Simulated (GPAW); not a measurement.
**Cost against accuracy in the optics of GaN**

How far do the settings move the optical read-outs of GaN? The cell comes from an older database entry, whose edges can differ from later determinations, mostly by under a per cent.

Calculated with GPAW 26.7.0; DFT, LDA, plane-wave PAW (GPAW data sets), scalar-relativistic, RPA, optical limit.

The database entry behind the starting cell differs from later determinations by our own check (about 0.3 % short, ideal inner coordinate), so it need not match the best structure at ambient conditions.

### 1. The structure

It takes space group P6_3mc (No. 186, hexagonal). The conventional cell has a = 3.180 Å, b = 3.180 Å, c = 5.166 Å, α = 90.00°, β = 90.00°, γ = 120.00°. Ga has 4 N at 1.94 to 1.95 Å nearest. Nearest to N lie 4 Ga at 1.94 to 1.95 Å. Farther neighbours and most contacts between anions are not listed.

As a file:

```xyz
4
Lattice="3.1800 0.0000 0.0000 -1.5900 2.7540 0.0000 0.0000 0.0000 5.1660" Properties=species:S:1:pos:R:3 pbc="T T T"
Ga    1.5900    0.9180    2.5830
Ga    0.0000    1.8360    0.0000
N     1.5900    0.9180    4.5203
N     0.0000    1.8360    1.9373
```

### 2. Bands for the response

The response needs many more empty bands than the density does.

This step: DFT, LDA, plane-wave PAW (GPAW data sets), scalar-relativistic, bands at fixed density (GPAW 26.7.0).

nscf.py reads:

```python
from ase.dft.bandgap import bandgap
from gpaw import GPAW, FermiDirac

calc = GPAW('gs.gpw').fixed_density(kpts={'size': (12, 12, 6), 'gamma': True}, nbands=49, convergence={'bands': 43},
                                    occupations=FermiDirac(0.001), txt='nscf.txt')
print('gap (eV)', bandgap(calc, output=None)[0])
print('direct gap (eV)', bandgap(calc, direct=True, output=None)[0])
print('top band over the Fermi level (eV)', min(calc.get_eigenvalues(kpt=k)[42] for k in range(len(calc.get_ibz_k_points()))) - calc.get_fermi_level())
calc.write('full.gpw', mode='all')
```

Started as:

```console
> OMP_NUM_THREADS=1 python nscf.py
```

Numbers of over 12 decimals in the logs are rounded to 6 here.

The program printed:

```text
Diagonalizing LCAO Hamiltonian
Converting LCAO to pw mode
convergence criteria:
- Maximum integral of absolute [eigenst]ate change: 4e-08 eV^2 / valence electron
maximum number of iterations: 150

SCF iterations
|iter     |      energy | eigst |  dens |
|iter:   1||             | +3.73 |       |
|iter:   2||             | +2.36 |       |
|iter:   3||             | +1.16 |       |
[...]
|iter:   9||             | -5.94 |       |
|iter:  10||             | -6.99 |       |
|iter:  11||             | -7.66c|       |
SCF steps: 11
  __  _  _
 | _ |_)|_||  |
 |__||  | ||/\| - 26.7.0

Versions:
  Python: 3.12.14
  ASE:    3.29.0
  Numpy:  2.5.5
  Scipy:  1.18.1
  Libxc:  7.0.0

Input parameters:
  mode=PW(ecut=500.0),
  convergence={'bands': 43},
  gpts=array([18, 18, 27]),
  kpts=MonkhorstPack(size=(12, 12, 6), gamma=True),
  maxiter=150,
  nbands=49,
  occupations=Occupations(name='fermi-dirac', width=0.001, fixmagmom=False),
  parallel={},
  xc=XC(name='LDA')

--- standard output ---
gap (eV) 1.969500
direct gap (eV) 1.969500
top band over the Fermi level (eV) 36.487122
```

Run time: 1.7 min. Hardware: 1 thread of Arm Neoverse V2, shared host; peak memory 0.26 GiB.

Numbers from this step:

```
gap on the k-mesh      : 1.969 eV
direct gap on the mesh : 1.969 eV
```

### 3. Dielectric function, RPA

Local fields let the induced charge screen the field inside the cell, which as a rule lowers ε, most along directions where the density is uneven.

This step: DFT, LDA, plane-wave PAW (GPAW data sets), scalar-relativistic, RPA, optical limit (GPAW 26.7.0).

df.py reads:

```python
from gpaw.response.df import DielectricFunction

df = DielectricFunction('full.gpw', frequencies={'type': 'nonlinear', 'domega0': 0.03, 'omega2': 8},
                        ecut=50,
                        eta=0.15,
                        nbands=43,
                        txt='df.txt')
for direction in ['x', 'z']:
    df.get_dielectric_function(xc='RPA', direction=direction, filename=f'df_{direction}.csv')
```

Started as:

```console
> OMP_NUM_THREADS=1 python df.py
```

The program printed:

```text
Using integrator: PointIntegrator
NonLinearFrequencyDescriptor(from 0.000 to 55.235 eV, 478 points)
Nonperiodic BCs:  [False False False]
Using integrator: PointIntegrator
NonLinearFrequencyDescriptor(from 0.000 to 55.235 eV, 478 points)
Nonperiodic BCs:  [False False False]

Calculating chi0 body with:
    Ground state adapter containing:
    Number of spins: 1
    Number of kpoints: 864
    Number of irreducible kpoints: 100
    Number of completely occupied states: 8
    Number of partially occupied states: 8

    Linear response parametrization:
    q_c: [0.0, 0.0, 0.0]
[...]
Calculating chi0 optical extensions with:
    Ground state adapter containing:
    Number of spins: 1
    Number of kpoints: 864
    Number of irreducible kpoints: 100
    Number of completely occupied states: 8
    Number of partially occupied states: 8

    Linear response parametrization:
    Number of frequency points: 478
    Planewave cutoff: 50.0
    Number of bands: 43
    Number of planewaves: 35
    Broadening (eta): 0.15
Integrating chi0 head and wings.

Symmetries of q_c:
    Direct symmetries (Uq -> q): 6
    Indirect symmetries (TUq -> q): 6
In total 12 allowed symmetries.

100 groups of equivalent kpoints. 88.425926% reduction.

Integral kind: spectral function wings
```

The job ended after 13 s (1 thread; peak memory 0.23 GiB).

This step gave:

- electronic dielectric constant ε∞, mean over x, y and z (by symmetry where fewer were run): 5.703
- main peak of Im epsilon, first axis: 6.362 eV

The Im ε has structure finer than the step of the table below, so its rows give means over 0.5 eV, whole bins alone (the curve runs from 0 to 14.0 eV). Peaks (eV: height): E ∥ x 6.39: 7.85, 8.70: 6.24, 11.56: 5.27; E ∥ z 2.70: 2.24, 5.87: 11.0, 6.49: 9.07, 7.50: 9.00, 10.81: 6.57.

Values under the direct gap are tails of Lorentzian lines. The Im ε by photon energy; means over each step:

```
photon energy (eV)   E ∥ x   E ∥ z
               0.5  0.0249  0.0250
               1.0  0.0602  0.0591
               1.5   0.166   0.142
               2.0   0.610   0.612
               2.5    1.01    1.17
               3.0    1.42    1.17
               3.5    1.62    1.77
               4.0    1.95    2.17
               4.5    1.98    2.07
               5.0    3.24    3.36
               5.5    4.85    4.66
               6.0    6.35    8.38
               6.5    7.17    7.97
               7.0    6.53    6.53
               7.5    6.57    7.84
               8.0    6.57    5.04
               8.5    5.73    4.19
               9.0    5.15    3.90
               9.5    4.41    3.99
              10.0    4.01    3.68
              10.5    3.91    4.42
              11.0    4.44    6.07
              11.5    5.23    6.33
              12.0    4.63    5.12
              12.5    3.82    3.31
              13.0    2.96    2.39
              13.5    2.18    2.02
```

### 4. Scissors of 0.4 eV

A scissors shift moves all empty bands up rigidly, as a cheap stand-in for the quasiparticle correction.

Edit df.py of step 3 so:

```diff
@@ -6,2 +6,3 @@
                         nbands=43,
+                        eshift=0.4,
                         txt='df.txt')
```

Started as:

```console
> OMP_NUM_THREADS=1 python df.py
```

The program printed:

```text
Using integrator: PointIntegrator
NonLinearFrequencyDescriptor(from 0.000 to 55.235 eV, 478 points)
Nonperiodic BCs:  [False False False]
Using integrator: PointIntegrator
NonLinearFrequencyDescriptor(from 0.000 to 55.235 eV, 478 points)
Nonperiodic BCs:  [False False False]

Calculating chi0 body with:
    Ground state adapter containing:
    Number of spins: 1
    Number of kpoints: 864
    Number of irreducible kpoints: 100
    Number of completely occupied states: 8
    Number of partially occupied states: 8

    Linear response parametrization:
    q_c: [0.0, 0.0, 0.0]
[...]
Calculating chi0 optical extensions with:
    Ground state adapter containing:
    Number of spins: 1
    Number of kpoints: 864
    Number of irreducible kpoints: 100
    Number of completely occupied states: 8
    Number of partially occupied states: 8

    Linear response parametrization:
    Number of frequency points: 478
    Planewave cutoff: 50.0
    Number of bands: 43
    Number of planewaves: 35
    Broadening (eta): 0.15
Integrating chi0 head and wings.

Symmetries of q_c:
    Direct symmetries (Uq -> q): 6
    Indirect symmetries (TUq -> q): 6
In total 12 allowed symmetries.

100 groups of equivalent kpoints. 88.425926% reduction.

Integral kind: spectral function wings
```

Elapsed: 13 s, on 1 thread; peak memory 0.23 GiB.

This step gave:

```
electronic dielectric constant ε∞, mean over x, y and z (by symmetry where fewer were run) : 5.429
main peak of Im epsilon, first axis                                                        : 6.762 eV
```

The Im ε, E ∥ x has structure finer than the step of the table below, so its rows give means over 0.5 eV, whole bins alone (the curve runs from 0 to 14.0 eV). Peaks (eV: height): base run 6.39: 7.85, 8.70: 6.24, 11.56: 5.27; scissors of 0.4 eV 6.76: 7.88, 9.09: 6.26, 12.02: 5.28.

The runs together, line E ∥ x. The Im ε, E ∥ x by photon energy; means over each step:

```
photon energy (eV)  base run  scissors of 0.4 eV
               0.5    0.0249              0.0180
               1.0    0.0602              0.0403
               1.5     0.166              0.0784
               2.0     0.610               0.240
               2.5      1.01               0.624
               3.0      1.42                1.19
               3.5      1.62                1.56
               4.0      1.95                1.53
               4.5      1.98                2.03
               5.0      3.24                2.12
               5.5      4.85                3.45
               6.0      6.35                5.42
               6.5      7.17                6.57
               7.0      6.53                6.91
               7.5      6.57                6.58
               8.0      6.57                6.64
               8.5      5.73                6.27
               9.0      5.15                5.85
               9.5      4.41                4.78
              10.0      4.01                4.45
              10.5      3.91                3.91
              11.0      4.44                4.01
              11.5      5.23                4.62
              12.0      4.63                5.21
              12.5      3.82                4.44
              13.0      2.96                3.73
              13.5      2.18                2.71
```

ε∞ goes from 5.70 to 5.43 and the main peak goes from 6.36 to 6.76 eV, at about the same cost with the bands' step included (this step alone took 13 s, against 13 s).

### 5. Scissors of 0.8 eV

Edit df.py of step 4 so:

```diff
@@ -6,3 +6,3 @@
                         nbands=43,
-                        eshift=0.4,
+                        eshift=0.8,
                         txt='df.txt')
```

Started as:

```console
> OMP_NUM_THREADS=1 python df.py
```

The program printed:

```text
Using integrator: PointIntegrator
NonLinearFrequencyDescriptor(from 0.000 to 55.235 eV, 478 points)
Nonperiodic BCs:  [False False False]
Using integrator: PointIntegrator
NonLinearFrequencyDescriptor(from 0.000 to 55.235 eV, 478 points)
Nonperiodic BCs:  [False False False]

Calculating chi0 body with:
    Ground state adapter containing:
    Number of spins: 1
    Number of kpoints: 864
    Number of irreducible kpoints: 100
    Number of completely occupied states: 8
    Number of partially occupied states: 8

    Linear response parametrization:
    q_c: [0.0, 0.0, 0.0]
[...]
Calculating chi0 optical extensions with:
    Ground state adapter containing:
    Number of spins: 1
    Number of kpoints: 864
    Number of irreducible kpoints: 100
    Number of completely occupied states: 8
    Number of partially occupied states: 8

    Linear response parametrization:
    Number of frequency points: 478
    Planewave cutoff: 50.0
    Number of bands: 43
    Number of planewaves: 35
    Broadening (eta): 0.15
Integrating chi0 head and wings.

Symmetries of q_c:
    Direct symmetries (Uq -> q): 6
    Indirect symmetries (TUq -> q): 6
In total 12 allowed symmetries.

100 groups of equivalent kpoints. 88.425926% reduction.

Integral kind: spectral function wings
```

Run time: 13 s. Hardware: 1 thread; peak memory 0.23 GiB.

Read-outs, printed or worked out from the files:

* electronic dielectric constant ε∞, mean over x, y and z (by symmetry where fewer were run): 5.192
* main peak of Im epsilon, first axis: 7.162 eV

The Im ε, E ∥ x has structure finer than the step of the table below, so its rows give means over 0.5 eV, whole bins alone (the curve runs from 0 to 14.0 eV). Peaks (eV: height): base run 6.39: 7.85, 8.70: 6.24, 11.56: 5.27; scissors of 0.8 eV 7.15: 7.87, 9.48: 6.26, 12.42: 5.28.

The runs together, line E ∥ x. Im ε, E ∥ x against photon energy; means over each step:

```
photon energy (eV)  base run  scissors of 0.8 eV
               0.5    0.0249              0.0138
               1.0    0.0602              0.0299
               1.5     0.166              0.0523
               2.0     0.610              0.0963
               2.5      1.01               0.361
               3.0      1.42               0.612
               3.5      1.62                1.28
               4.0      1.95                1.70
               4.5      1.98                1.56
               5.0      3.24                2.04
               5.5      4.85                2.41
               6.0      6.35                3.58
               6.5      7.17                5.90
               7.0      6.53                6.85
               7.5      6.57                6.63
               8.0      6.57                6.60
               8.5      5.73                6.72
               9.0      5.15                5.98
               9.5      4.41                5.92
              10.0      4.01                4.52
              10.5      3.91                4.42
              11.0      4.44                3.84
              11.5      5.23                4.10
              12.0      4.63                4.82
              12.5      3.82                5.15
              13.0      2.96                4.26
              13.5      2.18                3.60
```

ε∞ goes from 5.70 to 5.19 and the main peak goes from 6.36 to 7.16 eV, at about the same cost with the bands' step included (this step alone took 13 s, against 13 s).

### 6. Scissors of 1.2 eV

Edit df.py of step 5 so:

```diff
@@ -6,3 +6,3 @@
                         nbands=43,
-                        eshift=0.8,
+                        eshift=1.2,
                         txt='df.txt')
```

Started as:

```console
> OMP_NUM_THREADS=1 python df.py
```

The program printed:

```text
Using integrator: PointIntegrator
NonLinearFrequencyDescriptor(from 0.000 to 55.235 eV, 478 points)
Nonperiodic BCs:  [False False False]
Using integrator: PointIntegrator
NonLinearFrequencyDescriptor(from 0.000 to 55.235 eV, 478 points)
Nonperiodic BCs:  [False False False]

Calculating chi0 body with:
    Ground state adapter containing:
    Number of spins: 1
    Number of kpoints: 864
    Number of irreducible kpoints: 100
    Number of completely occupied states: 8
    Number of partially occupied states: 8

    Linear response parametrization:
    q_c: [0.0, 0.0, 0.0]
[...]
Calculating chi0 optical extensions with:
    Ground state adapter containing:
    Number of spins: 1
    Number of kpoints: 864
    Number of irreducible kpoints: 100
    Number of completely occupied states: 8
    Number of partially occupied states: 8

    Linear response parametrization:
    Number of frequency points: 478
    Planewave cutoff: 50.0
    Number of bands: 43
    Number of planewaves: 35
    Broadening (eta): 0.15
Integrating chi0 head and wings.

Symmetries of q_c:
    Direct symmetries (Uq -> q): 6
    Indirect symmetries (TUq -> q): 6
In total 12 allowed symmetries.

100 groups of equivalent kpoints. 88.425926% reduction.

Integral kind: spectral function wings
```

It took 13 s on 1 thread; peak memory 0.23 GiB.

Read-outs, printed or worked out from the files:

```
electronic dielectric constant ε∞, mean over x, y and z (by symmetry where fewer were run) : 4.985
main peak of Im epsilon, first axis                                                        : 7.563 eV
```

The Im ε, E ∥ x has structure finer than the step of the table below, so its rows give means over 0.5 eV, whole bins alone (the curve runs from 0 to 14.0 eV). Peaks (eV: height): base run 6.39: 7.85, 8.70: 6.24, 11.56: 5.27; scissors of 1.2 eV 7.55: 7.86, 9.89: 6.26, 12.75: 5.29.

The runs together, line E ∥ x. The Im ε, E ∥ x by photon energy; means over each step:

```
photon energy (eV)  base run  scissors of 1.2 eV
               0.5    0.0249              0.0110
               1.0    0.0602              0.0233
               1.5     0.166              0.0389
               2.0     0.610              0.0627
               2.5      1.01               0.117
               3.0      1.42               0.495
               3.5      1.62               0.648
               4.0      1.95                1.31
               4.5      1.98                1.78
               5.0      3.24                1.68
               5.5      4.85                1.98
               6.0      6.35                2.74
               6.5      7.17                3.82
               7.0      6.53                6.14
               7.5      6.57                7.13
               8.0      6.57                6.46
               8.5      5.73                6.60
               9.0      5.15                6.79
               9.5      4.41                5.77
              10.0      4.01                5.83
              10.5      3.91                4.40
              11.0      4.44                4.30
              11.5      5.23                3.81
              12.0      4.63                4.19
              12.5      3.82                5.02
              13.0      2.96                5.04
              13.5      2.18                4.09
```

ε∞ goes from 5.70 to 4.98 and the main peak goes from 6.36 to 7.56 eV, at about the same cost with the bands' step included (this step alone took 13 s, against 13 s).

[end of part 1 of 2]

[Machine, clock and banner lines and Python warnings are left out of the logs.]

[Logs are printed without paths, hosts, clocks, repeated set-up lines and the standing remarks that a program may print on its own settings, such as how far it seeks lower states.]

[Hosts, paths, dates, database ids (printed as entryN), source tags and the programs' standing remarks are cut or masked in the printed files.]
